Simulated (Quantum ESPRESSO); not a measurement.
# Li2O (Fm-3m): a worked LO-TO splitting

How high does the longitudinal optical mode of Li2O (Fm-3m) lie, given the transverse one, the Born charge and ε∞?

Main program and level: Quantum ESPRESSO 7.5; DFT LDA, scalar-relativistic, plane waves, PseudoDojo norm-conserving pseudopotentials.

## 1. The relaxed structure

The structure is cubic, space group Fm-3m (No. 225). The conventional cell has a = 4.491 Å, b = 4.491 Å, c = 4.491 Å, α = 90.00°, β = 90.00°, γ = 90.00°. Nearest to Li lie 4 O at 1.94 Å. Nearest to O lie 8 Li at 1.94 Å. Farther neighbours and most contacts between anions are not listed.

This is the cell after its relaxation at this level of theory, not the database cell from which that began.

## 2. What the response run gave

A linear-response run on the relaxed cell, with the response to an electric field; only its zone-centre results are used. Cutoff 84 Ry, k mesh 8×8×8.

Log:

```text
[banners, grids, parts of the stress and lines that vanish by symmetry left out]
Program PHONON v.7.5
     Reading xml data from directory:

[...]
Exchange-correlation= PW
                           (   1   4   0   0   0   0   0)
[...]
kinetic-energy cut-off    =      84.0000  Ry
     charge density cut-off    =     336.0000  Ry
     convergence threshold     =      1.0E-18
[...]
Exchange-correlation= PW
                           (   1   4   0   0   0   0   0)
[...]
q = (   0.0000000   0.0000000   0.0000000 )
     49 Sym.Ops. (with q -> -q+G )
     G cutoff =  613.0302  (  16049 G-vectors)     FFT grid: ( 36, 36, 36)
     number of k points=    29
[...]
Mode symmetry, O_h (m-3m)  point group:
[...]
Dielectric constant
[...]
End of electric fields calculation
          Dielectric constant in cartesian axis
          (       2.896850575       0.000000000       0.000000000 )
          (       0.000000000       2.896850575      -0.000000000 )
          (       0.000000000      -0.000000000       2.896850575 )
          Effective charges (d Force / dE) in cartesian axis without acoustic sum rule applied (asr)
           atom    1  Li    Mean Z*:        0.88901
      Ex  (        0.88901       -0.00000       -0.00000 )
      Ey  (       -0.00000        0.88901        0.00000 )
      Ez  (       -0.00000        0.00000        0.88901 )
           atom    2  Li    Mean Z*:        0.88901
      Ex  (        0.88901       -0.00000        0.00000 )
      Ey  (       -0.00000        0.88901        0.00000 )
      Ez  (        0.00000        0.00000        0.88901 )
           atom    3  O     Mean Z*:       -1.77766
      Ex  (       -1.77766       -0.00000        0.00000 )
      Ey  (       -0.00000       -1.77766       -0.00000 )
      Ez  (        0.00000        0.00000       -1.77766 )
          Effective charges Sum: Mean:        0.00035
[...]
Effective charges (d Force / dE) in cartesian axis with asr applied:
           atom    1  Li    Mean Z*:        0.88889
[...]
atom    2  Li    Mean Z*:        0.88889
[...]
atom    3  O     Mean Z*:       -1.77778
[...]
Representation #   1 modes #   1   2   3
[...]
End of self-consistent calculation
     Convergence has been achieved
     Representation #   2 modes #   4   5   6
[...]
End of self-consistent calculation
     Convergence has been achieved
     Representation #   3 modes #   7   8   9
[...]
End of self-consistent calculation
     Convergence has been achieved
[...]
Dielectric constant in cartesian axis
          (       2.896850575       0.000000000       0.000000000 )
          (       0.000000000       2.896850575      -0.000000000 )
          (       0.000000000      -0.000000000       2.896850575 )
          Effective charges (d Force / dE) in cartesian axis without acoustic sum rule applied (asr)
           atom    1  Li    Mean Z*:        0.88901
      Ex  (        0.88901       -0.00000       -0.00000 )
      Ey  (       -0.00000        0.88901        0.00000 )
      Ez  (       -0.00000        0.00000        0.88901 )
           atom    2  Li    Mean Z*:        0.88901
      Ex  (        0.88901       -0.00000        0.00000 )
      Ey  (       -0.00000        0.88901        0.00000 )
      Ez  (        0.00000        0.00000        0.88901 )
           atom    3  O     Mean Z*:       -1.77766
      Ex  (       -1.77766       -0.00000        0.00000 )
      Ey  (       -0.00000       -1.77766       -0.00000 )
      Ez  (        0.00000        0.00000       -1.77766 )
          Effective charges Sum: Mean:        0.00035
[...]
Effective charges (d Force / dE) in cartesian axis with asr applied:
           atom    1  Li    Mean Z*:        0.88889
[...]
atom    2  Li    Mean Z*:        0.88889
[...]
atom    3  O     Mean Z*:       -1.77778
[...]
q = (    0.000000000   0.000000000   0.000000000 )
[...]
freq (    1) =       0.012366 [THz] =       0.412486 [cm-1]
     freq (    2) =       0.012366 [THz] =       0.412486 [cm-1]
     freq (    3) =       0.012366 [THz] =       0.412486 [cm-1]
     freq (    4) =      14.421218 [THz] =     481.040052 [cm-1]
     freq (    5) =      14.421218 [THz] =     481.040052 [cm-1]
     freq (    6) =      14.421218 [THz] =     481.040052 [cm-1]
     freq (    7) =      16.872694 [THz] =     562.812497 [cm-1]
     freq (    8) =      16.872694 [THz] =     562.812497 [cm-1]
     freq (    9) =      16.872694 [THz] =     562.812497 [cm-1]
[...]
Mode symmetry, O_h (m-3m)  point group:
     freq (   1-   3) =          0.4  [cm-1]   --> T_1u G_15  G_4- I
     freq (   4-   6) =        481.0  [cm-1]   --> T_1u G_15  G_4- I
     freq (   7-   9) =        562.8  [cm-1]   --> T_2g G_25' G_5+ R

   JOB DONE.
```

| quantity | value |
| --- | --- |
| cell volume Ω (Å³) | 22.646 |
| mass of Li (u) | 6.940 |
| mass of O (u) | 15.999 |
| Born charge of Li, raw (e) | 0.889 |
| Born charge of O, raw (e) | -1.778 |
| ε∞ | 2.897 |
| ω(TO) after the sum rule (cm⁻¹) | 481.0 |

## 3. The calculation

The charges must sum to zero over the cell; taking off their mean, 0.000 e, leaves Z* = -1.778 e on O. In the polar mode O moves against the two Li, so the reduced mass is μ = 16.00 × 13.88 / 29.88 = 7.432 u.

A longitudinal wave builds up a field that adds to the restoring force: ω(LO)² = ω(TO)² + 4π Z*² / (μ Ω ε∞), in Hartree atomic units. With μ = 13548 electron masses and Ω = 152.82 bohr³ the second term is 6.6217e-06 Ha², or 318964 cm⁻² (1 Ha = 219474.6 cm⁻¹).

So ω(LO) = √(231399 + 318964) = 741.9 cm⁻¹, and by the Lyddane-Sachs-Teller relation ε₀ = ε∞ (ω(LO)/ω(TO))² = 6.89.

## 4. Check against the program

The analysis program adds the same non-analytic term to the full matrix, here for q along (1 0 0).

Log:

```text
[banners, grids, parts of the stress and lines that vanish by symmetry left out]
[banner, memory and clock lines left out]
Program DYNMAT v.7.5

     Reading Dynamical Matrix from file g.dyn
     ...Force constants read
     ...epsilon and Z* read

     Polarizability (A^3 units)
     multiply by 0.612639 for Clausius-Mossotti correction
         3.418379    0.000000    0.000000
         0.000000    3.418379   -0.000000
         0.000000   -0.000000    3.418379

     IR activities are in (D/A)^2/amu units

# mode   [cm-1]    [THz]      IR
    1     -0.00   -0.0000    0.0000
    2     -0.00   -0.0000    0.0000
[...]
8    562.80   16.8723    0.0000
    9    741.86   22.2404    9.8109

[end of the log left out, with the tail of the file of modes that dynmat.x writes under the same name]
```

ε₀ comes from the program's run without a direction of q.

| quantity | by hand | program |
| --- | --- | --- |
| ω(LO) (cm⁻¹) | 741.9 | 741.9 |
| ε₀ | 6.89 | 6.89 |

## 5. What came out

| Quantity | Value |
| --- | --- |
| TO mode | 481.0 cm⁻¹ |
| LO mode | 741.9 cm⁻¹ |
| static dielectric constant | 6.890 |

In words: The LO mode of Li2O (Fm-3m) lies at 742 cm⁻¹, 261 cm⁻¹ above the TO mode; the formula meets the program within 0.1 cm⁻¹, as it must for a cubic crystal with one polar mode. ω(LO)² − ω(TO)² goes with Z*²/ε∞: an error of 5 % in ε∞ would move the LO mode by 10.3 cm⁻¹, and semilocal functionals tend to overestimate ε∞. These are harmonic values at zero temperature, at the volume of this functional, for the structure held cubic; stability elsewhere in the zone is no part of this calculation.

Wall times in the study that this comes from, which may hold more runs than are used here (LDA, Li2O, 3 atoms, k-mesh 8×8×8, cutoff 84 Ry), on shared hosts:

| program | run | hardware | runs | wall time |
| --- | --- | --- | --- | --- |
| Quantum ESPRESSO's pw.x | SCF | 4 MPI ranks of Arm Neoverse V2 | 1 | 2.8 s |
| Quantum ESPRESSO's ph.x | phonons by linear response | 4 MPI ranks of Arm Neoverse V2 | 1 | 38 s |
| Quantum ESPRESSO's dynmat.x | zone-centre modes, IR and Raman | 1 thread of Arm Neoverse V2 | 2 | 0.45 s each |

Each time is that of one step. Some steps read the files of earlier runs, which need not all be listed here.

[Host names and launcher messages were left out of these logs when they were recorded.]

[Logs are printed without paths, hosts, clocks, repeated set-up lines and the standing remarks that a program may print on its own settings, such as how far it seeks lower states.]

[Hosts, paths, dates, database ids (printed as entryN), source tags and the programs' standing remarks are cut or masked in the printed files.]
